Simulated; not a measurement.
**EuAgAs: which magnetic order is lowest**

Does EuAgAs prefer parallel or opposed moments?

Main program and level: unnamed code; PBEsol with U = 6 eV on Eu f; plane-wave spin-polarised DFT, collinear, default PAW files, self-consistent single point.

**1. The structure**

The structure is hexagonal, space group P6_3/mmc (No. 194). The conventional cell has a = 4.516 Å, b = 4.516 Å, c = 8.107 Å, α = 90.00°, β = 90.00°, γ = 120.00°. Nearest to Eu lie 6 As at 3.30 Å and 6 Ag at 3.30 Å. Ag has 3 As at 2.61 Å and 6 Eu at 3.30 Å nearest. As has 3 Ag at 2.61 Å and 6 Eu at 3.30 Å nearest. Farther neighbours are not listed.

**2. Order 1, typed as ferro ++**

The first start has every moment pointing the same way.

Input file input.yaml:

```yaml
crystal:
  lattice:
    - [4.516, 0.0, 0.0]
    - [-2.258, 3.9109707235, 0.0]
    - [0.0, 0.0, 8.107]
  atoms:
    - { symbol: Eu, position: [0.0, 0.0, 0.0], spin: 7.0 }
    - { symbol: Eu, position: [0.0, 0.0, 0.5], spin: 7.0 }
    - { symbol: Ag, position: [0.3333333333, 0.6666666667, 0.75] }
    - { symbol: Ag, position: [0.6666666667, 0.3333333333, 0.25] }
    - { symbol: As, position: [0.3333333333, 0.6666666667, 0.25] }
    - { symbol: As, position: [0.6666666667, 0.3333333333, 0.75] }
magnetization:
  spin_polarized: true
kpoints:
  mp_grid: { grid: [10, 10, 6] }
hamiltonian:
  xc: pbesol
  hubbard:
    sites: [{ species: Eu, l: f, u_eff: 6.0 }]
    projectors: ortho-atomic
scf:
  occupations: { method: fermi_dirac, width: 0.1 }
checkpoint:
  write: ground.run
  compress: false
  write_wavefunctions: false
  write_every: 100000
```

The run is started by

```bash
dft run input.yaml --threads 4 --pin off --max-ram 15360MiB --backend cpu --events-out ev --progress --plain --runs-dir out
```

Numbers of over 12 decimals in the logs are rounded to 6 here.

What it wrote:

```text
Engine: dft, aarch64-unknown-linux-gnu
Pseudopotentials: kind: paw
Pseudopotential: Eu, paw, valence charge 17, recommended cutoff 420 eV (normal), Eu.paw
Pseudopotential: Ag, paw, valence charge 19, recommended cutoff 420 eV (normal), Ag.paw
Pseudopotential: As, paw, valence charge 15, recommended cutoff 420 eV (normal), As.paw
Functional definition: PBEsol
  exchange = pbesol_x
  correlation = pbesol_c
Crystal: 6 atoms, lattice volume = 143.185 Å³
Basis set: ecut = 420 eV, 2793 PW (Γ)
Bands: 70, of which v1, the nominal top of the filled ones, is band 51 counted from 1 (50 counted from 0)
Symmetry: 24 space group operations
Space group: P63/mmc (ITA 194), of the structure as read, at distance tolerance 5.2e-5 Å
Magnetic group: BNS 194.263 (UNI 1493), of the structure as read, at distance tolerance 5.2e-5 Å
k-points: 56 of 600
Non-local potential: Eu, projectors of the file, l = 0: 3, l = 1: 2, l = 2: 2, l = 3: 3
Non-local potential: Ag, projectors of the file, l = 0: 3, l = 1: 2, l = 2: 2, l = 3: 1
Non-local potential: As, projectors of the file, l = 0: 2, l = 1: 2, l = 2: 3, l = 3: 1
PAW form: soft (Blöchl's): semilocal exchange-correlation on the pseudo side does not see the compensation charge
PAW frozen core: Eu, regenerated for the run's functional, and the local potential with it (the file was generated under x = pbe(κ = 0.804, μ = 0.219515), c = pbe(β = 0.066725))
PAW frozen core: Ag, regenerated for the run's functional, and the local potential with it (the file was generated under x = pbe(κ = 0.804, μ = 0.219515), c = pbe(β = 0.066725))
PAW frozen core: As, regenerated for the run's functional, and the local potential with it (the file was generated under x = pbe(κ = 0.804, μ = 0.219515), c = pbe(β = 0.066725))
PAW one-centre angular grid: Eu, 590 points (default); XC on 64 Gauss nodes
PAW one-centre angular grid: Ag, 590 points (default); XC on 64 Gauss nodes
PAW one-centre angular grid: As, 590 points (default); XC on 64 Gauss nodes
Initial density: superposition of atomic densities (chi_scale 0.1, normalization cell, long waves kept (reshape's long-wave potential 0.00 eV rms))
Initial wavefunctions: pseudopotential atomic-orbital guess
Functional: x = pbesol(κ = 0.804, μ = 0.123457), c = pbesol(β = 0.046)
SCF iter   1: F=—  HF=-42001.073927 eV  |F-HF|=—  |Δ(HF+E_count)|=         —  Δρ=5.50e-2 (↑5.50e-2 ↓3.43e-2)  dr2=7.46e0  dr2_m=1.12e0  M=14.010 μB ∫|m|=14.226 μB  β_m=0.30  ethr=3.10e-3  ⟨swp⟩=5.3  Hψ=26293  notcnv=0  defer=233
preconditioner: auto → Kerker (q_TF=auto, 2.578 Å⁻¹)  [metal: Δε(μ)=0.053 eV  Ē_g=11.502 eV  σ=0.100 eV  W_gap=0.13  n_scr=36 (ndim 8)  ℏωp=24.4 eV  f_vac=0.000  D(μ)=1.14/eV (n_scr^D=2)]
spin=Collinear: Kerker preconditioning applied to the charge; magnetization (m = ρ↑ − ρ↓) channel mixes plain (no charge-response kernel on spin).
SCF iter   2: F=—  HF=-42001.294290 eV  |F-HF|=—  |Δ(HF+E_count)|=   2.20e-1  Δρ=3.34e-2 (↑3.34e-2 ↓2.11e-2)  dr2=2.54e0  dr2_m=4.78e-1  M=14.012 μB ∫|m|=14.251 μB  β_m=0.46  ethr=3.10e-3  ⟨swp⟩=3.4  Hψ=15196  notcnv=0
SCF iter   3: F=—  HF=-42003.246086 eV  |F-HF|=—  |Δ(HF+E_count)|=    1.95e0  Δρ=1.48e-2 (↑1.48e-2 ↓7.83e-3)  dr2=5.97e-1  dr2_m=6.33e-2  M=14.021 μB ∫|m|=14.319 μB  β_m=0.68  ethr=2.49e-3  ⟨swp⟩=3.4  Hψ=20088  notcnv=0
SCF iter   4: F=—  HF=-42003.533454 eV  |F-HF|=—  |Δ(HF+E_count)|=   2.87e-1  Δρ=5.17e-3 (↑5.17e-3 ↓2.80e-3)  dr2=3.85e-2  dr2_m=1.08e-2  M=14.015 μB ∫|m|=14.325 μB  β_m=0.70  ethr=5.85e-4  ⟨swp⟩=4.2  Hψ=21410  notcnv=0  defer=2
SCF iter   5: F=—  HF=-42003.598246 eV  |F-HF|=—  |Δ(HF+E_count)|=   6.48e-2  Δρ=1.80e-3 (↑1.80e-3 ↓1.44e-3)  dr2=1.33e-2  dr2_m=7.31e-4  M=14.014 μB ∫|m|=14.314 μB  β_m=0.85  ethr=3.78e-5  ⟨swp⟩=2.5  Hψ=13820  notcnv=0
SCF iter   6: F=—  HF=-42003.611651 eV  |F-HF|=—  |Δ(HF+E_count)|=   1.34e-2  Δρ=1.26e-3 (↑1.26e-3 ↓8.56e-4)  dr2=5.32e-3  dr2_m=2.18e-4  M=14.014 μB ∫|m|=14.314 μB  β_m=0.76  ethr=1.30e-5  ⟨swp⟩=2.1  Hψ=14669  notcnv=0
SCF iter   7: F=—  HF=-42003.610546 eV  |F-HF|=—  |Δ(HF+E_count)|=   1.10e-3  Δρ=3.33e-4 (↑3.33e-4 ↓2.04e-4)  dr2=4.35e-4  dr2_m=1.46e-5  M=14.013 μB ∫|m|=14.315 μB  β_m=0.88  ethr=5.21e-6  ⟨swp⟩=2.0  Hψ=12758  notcnv=0
SCF iter   8: F=—  HF=-42003.610510 eV  |F-HF|=—  |Δ(HF+E_count)|=   3.67e-5  Δρ=2.40e-4 (↑2.40e-4 ↓5.75e-5)  dr2=8.46e-5  dr2_m=1.60e-5  M=14.013 μB ∫|m|=14.319 μB  β_m=0.94  ethr=4.27e-7  ⟨swp⟩=2.2  Hψ=14441  notcnv=0
Initial density: handed on by an earlier stage of this run
iter 1 solved again at ethr=9.61e-8 eV; its pass at ethr=9.80e-7 eV (dr2=9.80e-5 eV) is discarded
SCF iter   1: F=—  HF=-42003.610531 eV  |F-HF|=—  |Δ(HF+E_count)|=         —  Δρ=1.67e-4 (↑1.67e-4 ↓5.71e-5)  dr2=5.28e-5  dr2_m=6.75e-6  M=14.013 μB ∫|m|=14.318 μB  ethr=9.61e-8  ⟨swp⟩=2.2  Hψ=56539  notcnv=0
iteration 1: the SCF starts in the orbital order of the open f shells that the search before it chose, by its bands or by converging an SCF in each of two, with that order's moments; no other order was found more than 0.2 meV higher (one found slightly lower counts as degenerate)
preconditioner: auto → Kerker (q_TF=auto, 2.578 Å⁻¹)  [metal: Δε(μ)=0.051 eV  Ē_g=12.017 eV  σ=0.100 eV  W_gap=0.13  n_scr=36 (ndim 8)  ℏωp=24.4 eV  f_vac=0.000  D(μ)=0.31/eV (n_scr^D=0)]
spin=Collinear: Kerker preconditioning applied to the charge; magnetization (m = ρ↑ − ρ↓) channel mixes plain (no charge-response kernel on spin).
SCF iter   2: F=—  HF=-42003.610579 eV  |F-HF|=—  |Δ(HF+E_count)|=   4.88e-5  Δρ=2.64e-4 (↑2.64e-4 ↓9.82e-5)  dr2=1.45e-4  dr2_m=1.56e-5  M=14.013 μB ∫|m|=14.318 μB  β_m=0.30  ethr=5.17e-8  ⟨swp⟩=2.2  Hψ=13223  notcnv=0
SCF iter   3: F=—  HF=-42003.610531 eV  |F-HF|=—  |Δ(HF+E_count)|=   4.82e-5  Δρ=8.94e-5 (↑8.94e-5 ↓4.85e-5)  dr2=2.96e-5  dr2_m=1.04e-6  M=14.013 μB ∫|m|=14.318 μB  β_m=0.36  ethr=5.17e-8  ⟨swp⟩=2.0  Hψ=12349  notcnv=0
SCF iter   4: F=—  HF=-42003.610523 eV  |F-HF|=—  |Δ(HF+E_count)|=   7.76e-6  Δρ=2.08e-5 (↑1.92e-5 ↓2.08e-5)  dr2=4.75e-6  dr2_m=8.47e-9  M=14.013 μB ∫|m|=14.318 μB  β_m=0.56  ethr=2.91e-8  ⟨swp⟩=2.2  Hψ=11538  notcnv=0
SCF iter   5: F=—  HF=-42003.610522 eV  |F-HF|=—  |Δ(HF+E_count)|=   1.55e-6  Δρ=9.67e-6 (↑9.67e-6 ↓8.49e-6)  dr2=9.39e-7  dr2_m=2.49e-8  M=14.013 μB ∫|m|=14.318 μB  β_m=0.72  ethr=4.65e-9  ⟨swp⟩=2.4  Hψ=12023  notcnv=0
SCF iter   6: F=—  HF=-42003.610522 eV  |F-HF|=—  |Δ(HF+E_count)|=   1.97e-7  Δρ=4.62e-6 (↑4.62e-6 ↓4.10e-6)  dr2=2.07e-7  dr2_m=7.46e-10  M=14.013 μB ∫|m|=14.318 μB  β_m=0.86  ethr=9.21e-10  ⟨swp⟩=2.1  Hψ=12425  notcnv=0
SCF iter   7: F=-42003.610522 eV  HF=-42003.610522 eV  |F-HF|=9.23e-9  |Δ(HF+E_count)|=   6.51e-8  Δρ=2.37e-6 (↑2.37e-6 ↓1.40e-6)  dr2=2.33e-8  dr2_m=1.47e-9  M=14.013 μB ∫|m|=14.318 μB  ethr=9.80e-11  ⟨swp⟩=3.4  Hψ=17923  notcnv=0
SCF 1 converged in 7 iterations: F = -42003.610522 eV  dr2 = 2.33e-8
  greatest PAW one-centre occupation: 1.001 electrons in one spin orbital (limit 2), on the Ag atom at site 3 (counted from 0), in its partial waves of l = 0
SCF converged after 15 iterations (8 of them in the search for the orbital order of the open f shells)
Magnetization: 14.0134 μB (58.0067 up, 43.9933 down)
Absolute magnetization: 14.3165 μB (∫|ρ↑−ρ↓|, with the PAW one-centre terms)
Spin contamination: 0.0330 ħ² per cell (⟨S²⟩ above its minimum at these occupations)
Per-site moments (μB) at R_I (Å): [(6.934164, 1.362237), (6.934164, 1.362237), (-0.010649, 1.075517), (-0.010649, 1.075517), (-0.048176, 1.075517), (-0.048176, 1.075517)]
Free energy (F): -42003.610522 eV
Harris-Foulkes:  -42003.610522 eV  (|F-HF|=9.23e-9)
Internal energy: -42003.599116 eV  (E = F + TS)
E sigma→0 (E₀):  -42003.604819 eV
Entropy (-TS):   -0.011406 eV (-1.901 meV/atom)
Fermi energy:    12.670515 eV
--- Per-component energies (eV) ---
  E_band       = -1035.158147
  E_kinetic    = 1961.511554
  E_local      = -12589.460731  (includes V_loc(G=0)·N_el)
  E_nonlocal   = -202.265383
  E_hartree    = 5844.445350
  E_xc         = -875.025715
  E_vxc        = -1030.132440  (∫ρ·V_xc dr)
  E_hubbard    = 0.312814  (on-site DFT+U / exact-exchange correction)
  E_vhub       = -41.171075  (the Hubbard potential's part of the band-sum identity)
  E_paw        = -23840.125847  (= ΣΔE_a)
  E_vpaw       = -822.542166  (= ΣTr[D̂ρ^β])
  E_aug_tail   = 0.000599  (compensation charges beyond the density's cutoff)
  E_ewald      = -12306.743755
  E_core_change = 3.751998  (= ΣΔE_core)
  E_smearing   = -0.011406  (= −TS)
  E_closure    = 0.000000  (closes the sum)
  Σ components = -42003.610522   (vs F -42003.610522, Δ=0.00e0)
Occupation matrices written to <dir>
```

Run time: 44 s. Hardware: 4 threads of Arm Neoverse V2, shared host; peak memory 1.3 GiB.

Reading the cycles: dr2 is the Hartree energy of the density residual (eV), the measure of convergence; HF is the Harris–Foulkes estimate of the energy, which meets the free energy F at convergence.

Site moment by atom:

```tsv
atom	site moment (μB)
Eu1	6.93
Eu2	6.93
Ag3	-0.01
Ag4	-0.01
As5	-0.05
As6	-0.05
```

The run ends ferromagnetic, with moments up to 6.93 μB.

**3. Start 2: antiferro +−**

Now an order with opposed moments, at the same cutoff and smearing.

Edit input.yaml of step 2 so:

```diff
@@ -7,3 +7,3 @@
     - { symbol: Eu, position: [0.0, 0.0, 0.0], spin: 7.0 }
-    - { symbol: Eu, position: [0.0, 0.0, 0.5], spin: 7.0 }
+    - { symbol: Eu, position: [0.0, 0.0, 0.5], spin: -7.0 }
     - { symbol: Ag, position: [0.3333333333, 0.6666666667, 0.75] }
```

What it wrote:

```text
[...]
Crystal: 6 atoms, lattice volume = 143.185 Å³
Basis set: ecut = 420 eV, 2793 PW (Γ)
Bands: 70, of which v1, the nominal top of the filled ones, is band 51 counted from 1 (50 counted from 0)
Symmetry: 12 space group operations
[...]
k-points: 72 of 600
[...]
Starting magnetic order: altermagnet, g-wave, bulk spin-momentum locking; spin-degenerate planes through Γ normal to [0 0 1], [1 -1 0], [1 2 0], [2 1 0] of the run's lattice
[...]
SCF iter   1: F=—  HF=-42001.055595 eV  |F-HF|=—  |Δ(HF+E_count)|=         —  Δρ=4.59e-2 (↑4.59e-2 ↓4.59e-2)  dr2=7.48e0  dr2_m=1.12e0  M=0.000 μB ∫|m|=14.114 μB  β_m=0.30  ethr=3.10e-3  ⟨swp⟩=5.1  Hψ=34006  notcnv=0  defer=233
[...]
SCF iter   7: F=-42003.608897 eV  HF=-42003.608897 eV  |F-HF|=1.12e-8  |Δ(HF+E_count)|=   5.61e-8  Δρ=2.48e-6 (↑2.48e-6 ↓1.26e-6)  dr2=2.47e-8  dr2_m=1.70e-9  M=-0.000 μB ∫|m|=14.300 μB  ethr=9.80e-11  ⟨swp⟩=3.9  Hψ=25619  notcnv=0
SCF 1 converged in 7 iterations: F = -42003.608897 eV  dr2 = 2.47e-8
[...]
SCF converged after 15 iterations (8 of them in the search for the orbital order of the open f shells)
Magnetization: -0.0000 μB (51.0000 up, 51.0000 down)
Absolute magnetization: 14.3042 μB (∫|ρ↑−ρ↓|, with the PAW one-centre terms)
[...]
Per-site moments (μB) at R_I (Å): [(6.941973, 1.362237), (-6.941975, 1.362237), (5.450115806165054e-7, 1.075517), (5.450115804711456e-7, 1.075517), (1.1658355508529661e-6, 1.075517), (1.1658355503602625e-6, 1.075517)]
Free energy (F): -42003.608897 eV
[...]
Internal energy: -42003.598097 eV  (E = F + TS)
E sigma→0 (E₀):  -42003.603497 eV
Entropy (-TS):   -0.010800 eV (-1.800 meV/atom)
Fermi energy:    12.723657 eV
[...]
Occupation matrices written to <dir>
```

The job ended after 53 s (4 threads; peak memory 1.4 GiB; 3.4 min of CPU time).

Site moment by atom:

```tsv
atom	site moment (μB)
Eu1	6.94
Eu2	-6.94
Ag3	0.00
Ag4	0.00
As5	0.00
As6	0.00
```

The run ends antiferromagnetic, with moments up to 6.94 μB, 0.271 meV an atom above the first run in free energy.

**4. Order 3, typed as antiferro q=(0,1/2,0) +−−+**

Wavevectors q are in fractions of the reciprocal vectors of the first cell as typed.

This order needs a doubled cell of 12 atoms.

input.yaml, the sections that differ from step 3:

```yaml
crystal:
  lattice:
    - [4.516, 0.0, 0.0]
    - [-4.516, 7.821941447, 0.0]
    - [0.0, 0.0, 8.107]
  atoms:
    - { symbol: Eu, position: [0.0, 0.0, 0.0], spin: 7.0 }
    - { symbol: Eu, position: [0.0, 0.5, 0.0], spin: -7.0 }
    - { symbol: Eu, position: [0.0, 0.0, 0.5], spin: -7.0 }
    - { symbol: Eu, position: [0.0, 0.5, 0.5], spin: 7.0 }
    - { symbol: Ag, position: [0.3333333333, 0.3333333334, 0.75] }
    - { symbol: Ag, position: [0.3333333333, 0.8333333333, 0.75] }
    - { symbol: Ag, position: [0.6666666667, 0.1666666666, 0.25] }
    - { symbol: Ag, position: [0.6666666667, 0.6666666666, 0.25] }
    - { symbol: As, position: [0.3333333333, 0.3333333334, 0.25] }
    - { symbol: As, position: [0.3333333333, 0.8333333333, 0.25] }
    - { symbol: As, position: [0.6666666667, 0.1666666666, 0.75] }
    - { symbol: As, position: [0.6666666667, 0.6666666666, 0.75] }
kpoints:
  mp_grid: { grid: [10, 5, 6] }
# magnetization, hamiltonian, scf, checkpoint: as in step 3
```

What it wrote:

```text
[...]
Crystal: 12 atoms, lattice volume = 286.371 Å³
Basis set: ecut = 420 eV, 5579 PW (Γ)
Bands: 140, of which v1, the nominal top of the filled ones, is band 102 counted from 1 (101 counted from 0)
Symmetry: 8 space group operations
[...]
k-points: 72 of 300
[...]
Free energy (F): -84007.210358 eV
[...]
Internal energy: -84007.189960 eV  (E = F + TS)
E sigma→0 (E₀):  -84007.200159 eV
Entropy (-TS):   -0.020398 eV (-1.700 meV/atom)
Fermi energy:    12.725356 eV
[...]
Occupation matrices written to <dir>
[key lines of the parts left out:]
SCF converged after 16 iterations (8 of them in the search for the orbital order of the open f shells)
Magnetization: 0.0000 μB (102.0000 up, 102.0000 down)
```

It took 5.4 min on 4 threads; peak memory 4.4 GiB; 21 min of CPU time.

Site moment by atom:

```tsv
atom	site moment (μB)
Eu1	6.94
Eu2	-6.94
Eu3	-6.94
Eu4	6.94
Ag5	0.00
Ag6	0.00
Ag7	0.00
Ag8	0.00
As9	0.00
As10	0.00
As11	0.00
As12	0.00
```

The run ends antiferromagnetic, with moments up to 6.94 μB, 0.890 meV an atom above the first run in free energy.

**5. Run 4 (antiferro q=(0,0,1/2) +−+−)**

A self-consistent run from these starting moments shows which magnetic state they lead to.

This order needs a doubled cell of 12 atoms.

This run holds the same structure in another cell (b 9.032 → 4.516 Å, c 8.107 → 16.214 Å).

input.yaml, the sections that differ from step 4:

```yaml
crystal:
  lattice:
    - [4.516, 0.0, 0.0]
    - [-2.258, 3.9109707235, 0.0]
    - [0.0, 0.0, 16.214]
  atoms:
    - { symbol: Eu, position: [0.0, 0.0, 0.0], spin: 7.0 }
    - { symbol: Eu, position: [0.0, 0.0, 0.5], spin: -7.0 }
    - { symbol: Eu, position: [0.0, 0.0, 0.25], spin: 7.0 }
    - { symbol: Eu, position: [0.0, 0.0, 0.75], spin: -7.0 }
    - { symbol: Ag, position: [0.3333333333, 0.6666666667, 0.375] }
    - { symbol: Ag, position: [0.3333333333, 0.6666666667, 0.875] }
    - { symbol: Ag, position: [0.6666666667, 0.3333333333, 0.125] }
    - { symbol: Ag, position: [0.6666666667, 0.3333333333, 0.625] }
    - { symbol: As, position: [0.3333333333, 0.6666666667, 0.125] }
    - { symbol: As, position: [0.3333333333, 0.6666666667, 0.625] }
    - { symbol: As, position: [0.6666666667, 0.3333333333, 0.375] }
    - { symbol: As, position: [0.6666666667, 0.3333333333, 0.875] }
kpoints:
  mp_grid: { grid: [10, 10, 3] }
# magnetization, hamiltonian, scf, checkpoint: as in step 4
```

What it wrote:

```text
[...]
Crystal: 12 atoms, lattice volume = 286.371 Å³
Basis set: ecut = 420 eV, 5569 PW (Γ)
Bands: 140, of which v1, the nominal top of the filled ones, is band 102 counted from 1 (101 counted from 0)
Symmetry: 12 space group operations
[...]
k-points: 28 of 300 (time reversal used)
[...]
Free energy (F): -84007.220676 eV
[...]
Internal energy: -84007.198936 eV  (E = F + TS)
E sigma→0 (E₀):  -84007.209806 eV
Entropy (-TS):   -0.021740 eV (-1.812 meV/atom)
Fermi energy:    12.699626 eV
[...]
Occupation matrices written to <dir>
[key lines of the parts left out:]
SCF converged after 17 iterations (8 of them in the search for the orbital order of the open f shells)
Magnetization: 0.0000 μB (102.0000 up, 102.0000 down)
```

The job ended after 2.9 min (4 threads; peak memory 2.6 GiB).

The run ends antiferromagnetic, with moments up to 6.94 μB.

(Continued in part 2 of 2.)

[Logs and program files are shortened in this print: banners, set-up blocks, solver, clock and traceback lines can be left out without a mark of their own.]

[Logs are printed without paths, hosts, clocks, repeated set-up lines and the standing remarks that a program may print on its own settings, such as how far it seeks lower states.]

[Hosts, paths, dates, database ids (printed as entryN), source tags and the programs' standing remarks are cut or masked in the printed files.]

[Where a cell is said to come from a database of computed structures, the database is the Materials Project.]
